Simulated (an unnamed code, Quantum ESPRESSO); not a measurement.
# H4C (I-43m): phonons by linear response, part 3 of 4

Aim: the phonon dispersion of H4C (I-43m), checked by a second program.

Quantum ESPRESSO 7.5; DFT LDA, scalar-relativistic, plane waves, JTH PAW pseudopotentials.

So far. Step 5 (Phonons on a q mesh): The acoustic modes at Γ come out as far as 9.3 cm⁻¹ from zero, where they should vanish, a small numerical error; the Born charges miss their sum rule by 0.0010 e, which is good. Step 7 (Interpolated phonon bands): The path dips to 18i cm⁻¹. The relaxed cell has a = 4.253 Å (conventional setting).

### Step 9. Zone-centre analysis

A rigid shift of the crystal must cost nothing, but grids and finite bases break this; the acoustic sum rule is imposed before the matrix is diagonalised again. With Born charges the intensities follow, and the static dielectric tensor.

Contents of dynmat.in:

```
 &input
    fildyn='x.dyn1',
    asr='simple',
    fileig='dynmat.eig',
    lperm=.true.,
 /
```

Command:

```sh
$ dynmat.x -in dynmat.in > dynmat.out
```

Log:

```text
[banner, memory and clock lines left out]
Program DYNMAT v.7.5

     Reading Dynamical Matrix from file x.dyn1
     ...Force constants read
     ...epsilon and Z* read
     A direction for q was not specified:TO-LO splitting will be absent

     Polarizability (A^3 units)
     multiply by 0.713897 for Clausius-Mossotti correction
         3.679365   -0.000000    0.000000
        -0.000000    3.679365    0.000000
         0.000000    0.000000    3.679365

     IR activities are in (D/A)^2/amu units

# mode   [cm-1]    [THz]      IR
    1     -0.00   -0.0000    0.0000
    2      0.00    0.0000    0.0000
    3      0.00    0.0000    0.0000
    4    206.96    6.2044    0.0000
    5    206.96    6.2044    0.0000
    6    206.96    6.2044    0.0000
    7   1235.85   37.0497    0.7757
    8   1235.85   37.0497    0.7757
    9   1235.85   37.0497    0.7757
   10   1434.79   43.0140    0.0000
   11   1434.79   43.0140    0.0000
   12   2915.06   87.3913    0.0000
   13   3056.17   91.6215    0.0007
   14   3056.17   91.6215    0.0007
   15   3056.17   91.6215    0.0007

Electronic dielectric permittivity tensor (relative, adimensional)
         2.202290   -0.000000    0.000000
        -0.000000    2.202290    0.000000
         0.000000    0.000000    2.202290

 ... with zone-center polar mode contributions
         2.230462   -0.000000    0.000000
        -0.000000    2.230462   -0.000000
         0.000000   -0.000000    2.230462

[end of the log left out, with the tail of the file of modes that dynmat.x writes under the same name]
```

Numbers from this step:

* mean static dielectric constant: 2.231

Unit eigenvectors of the mass-weighted matrix after the sum rule; no LO-TO term. Modes at Γ, with each element's share of the kinetic energy:

```csv
mode,frequency (cm⁻¹),symmetry,H %,C %
1,0.0,acoustic,25,75
2,0.0,acoustic,25,75
3,0.0,acoustic,25,75
4,207.0,T1,100,0
5,207.0,T1,100,0
6,207.0,T1,100,0
7,1235.8,T2,84,16
8,1235.8,T2,84,16
9,1235.8,T2,84,16
10,1434.8,E,100,0
11,1434.8,E,100,0
12,2915.1,A1,100,0
13,3056.2,T2,91,9
14,3056.2,T2,91,9
15,3056.2,T2,91,9
```

Displacements in mode 6 (207.0 cm⁻¹), the largest set to 1:
```
H1   0.66  0.34  1.00
H2  -0.52 -0.34 -0.18
H3  -0.66 -0.48  0.18
H4   0.52  0.48 -1.00
C5   0.00  0.00  0.00
```

Displacements in mode 8 (1235.8 cm⁻¹), the largest set to 1:
```
H1   0.27  0.69  1.00
H2   0.88  0.31  0.38
H3   0.21  0.98  0.71
H4  -0.41  0.01  0.09
C5  -0.08 -0.17 -0.18
```

Degenerate modes summed, no LO-TO term. Lines of the infrared spectrum (strongest = 100):

```csv
position (cm⁻¹),lines merged,label,"IR intensity, relative"
207,3,T1,0.0
1236,3,T2,100
1435,2,E,0.0
2915,1,A1,0.0
3056,3,T2,0.1
```

Static dielectric tensor (ions relaxed, fixed cell):

```
2.23 0.00 0.00
0.00 2.23 0.00
0.00 0.00 2.23
```

The rule moves no optical mode by more than 0.1 cm⁻¹.

### Step 10. Sum rules set otherwise: a sum rule for molecules or wires on a crystal

This rule also removes rotations, which suits wires and not a crystal; it is tried to see the harm.

Contents of dynmat.in:

```
 &input
    fildyn='x.dyn1',
    asr='one-dim',
    fileig='dynmat.eig',
    lperm=.true.,
 /
```

Command:

```sh
$ dynmat.x -in dynmat.in > dynmat.out
```

Log:

```text
[banner, memory and clock lines left out]
Program DYNMAT v.7.5

     Reading Dynamical Matrix from file x.dyn1
     ...Force constants read
     ...epsilon and Z* read
asr rotation axis in 1D system=    3
     Acoustic Sum Rule: || Z*(ASR) - Z*(orig)|| =    1.372682E-01
     Acoustic Sum Rule: ||dyn(ASR) - dyn(orig)||=    1.936187E-01
     A direction for q was not specified:TO-LO splitting will be absent

     Polarizability (A^3 units)
     multiply by 0.713897 for Clausius-Mossotti correction
         3.679365   -0.000000    0.000000
        -0.000000    3.679365    0.000000
         0.000000    0.000000    3.679365

     IR activities are in (D/A)^2/amu units

# mode   [cm-1]    [THz]      IR
    1     -0.00   -0.0000    0.0000
    2      0.00    0.0000    0.0000
    3      0.00    0.0000    0.0000
    4      0.00    0.0000    0.0000
    5    206.96    6.2044    0.0000
    6    206.96    6.2044    0.0000
    7    744.42   22.3171    0.0977
    8   1235.92   37.0520    0.7757
    9   1235.92   37.0520    0.7757
   10   1340.84   40.1975    0.5701
   11   1434.79   43.0140    0.0000
   12   2915.06   87.3913    0.0000
   13   3056.18   91.6221    0.0007
   14   3056.18   91.6221    0.0007
   15   3057.93   91.6745    0.0490

Electronic dielectric permittivity tensor (relative, adimensional)
         2.202290   -0.000000    0.000000
        -0.000000    2.202290    0.000000
         0.000000    0.000000    2.202290

 ... with zone-center polar mode contributions
         2.230202   -0.000257   -0.000000
        -0.000257    2.230202    0.000000
        -0.000000    0.000000    2.230459

[end of the log left out, with the tail of the file of modes that dynmat.x writes under the same name]
```

The program raised no error, yet the settings are not those of a careful run.

The fault: a sum rule for molecules or wires on a crystal; 1 optical mode is projected out to zero frequency, as if it were a rotation.

For a crystal the rule has to be 'simple' or 'crystal'.

Zone-centre frequencies as printed; negative means imaginary. Modes:

```csv
mode,frequency (cm⁻¹)
1,0
2,0
3,0
4,0
5,207
6,207
7,744.4
8,1236
9,1236
10,1341
11,1435
12,2915
13,3056
14,3056
15,3058
```

### Step 11. Sum rules set otherwise (asr crystal)

The rule can be imposed in more than one way; the choices should agree where the raw error is small.

Contents of dynmat.in:

```
 &input
    fildyn='x.dyn1',
    asr='crystal',
    fileig='dynmat.eig',
    lperm=.true.,
 /
```

Command:

```sh
$ dynmat.x -in dynmat.in > dynmat.out
```

Log:

```text
[banner, memory and clock lines left out]
Program DYNMAT v.7.5

     Reading Dynamical Matrix from file x.dyn1
     ...Force constants read
     ...epsilon and Z* read
     Acoustic Sum Rule: || Z*(ASR) - Z*(orig)|| =    7.829684E-04
     Acoustic Sum Rule: ||dyn(ASR) - dyn(orig)||=    1.090096E-04
     A direction for q was not specified:TO-LO splitting will be absent

     Polarizability (A^3 units)
     multiply by 0.713897 for Clausius-Mossotti correction
         3.679365   -0.000000    0.000000
        -0.000000    3.679365    0.000000
         0.000000    0.000000    3.679365

     IR activities are in (D/A)^2/amu units

# mode   [cm-1]    [THz]      IR
    1     -0.00   -0.0000    0.0000
    2      0.00    0.0000    0.0000
    3      0.00    0.0000    0.0000
    4    206.96    6.2044    0.0000
    5    206.96    6.2044    0.0000
    6    206.96    6.2044    0.0000
    7   1235.92   37.0520    0.7757
    8   1235.92   37.0520    0.7757
    9   1235.92   37.0520    0.7757
   10   1434.79   43.0140    0.0000
   11   1434.79   43.0140    0.0000
   12   2915.06   87.3913    0.0000
   13   3056.18   91.6221    0.0007
   14   3056.18   91.6221    0.0007
   15   3056.18   91.6221    0.0007

Electronic dielectric permittivity tensor (relative, adimensional)
         2.202290   -0.000000    0.000000
        -0.000000    2.202290    0.000000
         0.000000    0.000000    2.202290

 ... with zone-center polar mode contributions
         2.230459    0.000000    0.000000
         0.000000    2.230459    0.000000
         0.000000    0.000000    2.230459

[end of the log left out, with the tail of the file of modes that dynmat.x writes under the same name]
```

Zone-centre frequencies as printed; negative means imaginary. Modes:

```csv
mode,frequency (cm⁻¹)
1,0
2,0
3,0
4,207
5,207
6,207
7,1236
8,1236
9,1236
10,1435
11,1435
12,2915
13,3056
14,3056
15,3056
```

Against the first rule no mode moves by more than 0.1 cm⁻¹.

### Step 12. The LO-TO splitting (1 0 0)

A longitudinal polar mode sets up a macroscopic field that stiffens it; the term hangs on the direction from which q goes to zero.

Contents of dynmat.in:

```
 &input
    fildyn='x.dyn1',
    asr='simple',
    fileig='dynmat.eig',
    q(1)=1.0,
    q(2)=0.0,
    q(3)=0.0,
 /
```

Command:

```sh
$ dynmat.x -in dynmat.in > dynmat.out
```

Log:

```text
[banner, memory and clock lines left out]
Program DYNMAT v.7.5

     Reading Dynamical Matrix from file x.dyn1
     ...Force constants read
     ...epsilon and Z* read

     Polarizability (A^3 units)
     multiply by 0.713897 for Clausius-Mossotti correction
         3.679365   -0.000000    0.000000
        -0.000000    3.679365    0.000000
         0.000000    0.000000    3.679365

     IR activities are in (D/A)^2/amu units

# mode   [cm-1]    [THz]      IR
    1     -0.00   -0.0000    0.0000
    2      0.00    0.0000    0.0000
    3      0.00    0.0000    0.0000
    4    206.96    6.2044    0.0000
    5    206.96    6.2044    0.0000
    6    206.96    6.2044    0.0000
    7   1235.85   37.0497    0.7757
    8   1235.85   37.0497    0.7757
    9   1243.72   37.2859    0.7757
   10   1434.79   43.0140    0.0000
   11   1434.79   43.0140    0.0000
   12   2915.06   87.3913    0.0000
   13   3056.17   91.6215    0.0007
   14   3056.17   91.6215    0.0007
   15   3056.17   91.6216    0.0007

[end of the log left out, with the tail of the file of modes that dynmat.x writes under the same name]
```

Numbers from this step:

* highest mode moved by the LO-TO term: 1244 cm⁻¹

Zone-centre frequencies as printed; negative means imaginary. Modes:

```csv
mode,frequency (cm⁻¹)
1,0
2,0
3,0
4,207
5,207
6,207
7,1236
8,1236
9,1244
10,1435
11,1435
12,2915
13,3056
14,3056
15,3056
```

The field moves one mode, from 1236 to 1244 cm⁻¹; the others stay.

### Step 13. The dispersion under another sum rule (asr no)

The sum rule corrects the force constants themselves, so it can shift branches at any wavevector, low ones most.

Contents of matdyn.in:

```
 &input
    asr='no',
    flfrc='x.fc',
    flfrq='x.freq',
    flvec='x.modes',
    q_in_band_form=.true.,
    q_in_cryst_coord=.true.,
 /
8
  0.0000000   0.0000000   0.0000000   8  ! GAMMA
  0.5000000   0.5000000  -0.5000000   8  ! H
  0.0000000  -0.0000000  -0.5000000   8  ! N
  0.0000000   0.0000000   0.0000000   8  ! GAMMA
  0.2500000  -0.2500000  -0.7500000   8  ! P
  0.5000000   0.5000000  -0.5000000   1  ! H
  0.2500000  -0.2500000  -0.7500000   8  ! P
  0.0000000  -0.0000000  -0.5000000   1  ! N
```

Command:

```sh
$ matdyn.x -in matdyn.in > matdyn.out
```

Log:

```text
[banner, memory and clock lines left out]
Program MATDYN v.7.5

 mass for atomic type   1 not given; uses mass from file x.fc
 mass for atomic type   2 not given; uses mass from file x.fc
```

Read from the output:

```
lowest frequency on the path : -15.02 cm⁻¹
```

At the labelled points the branches move by no more than 9.4 cm⁻¹.

(Continued in part 4 of 4.)

[Host names and launcher messages were left out of these logs when they were recorded.]

[Logs are printed without paths, hosts, clocks, repeated set-up lines and the standing remarks that a program may print on its own settings, such as how far it seeks lower states.]

[Hosts, paths, dates, database ids (printed as entryN), source tags and the programs' standing remarks are cut or masked in the printed files.]
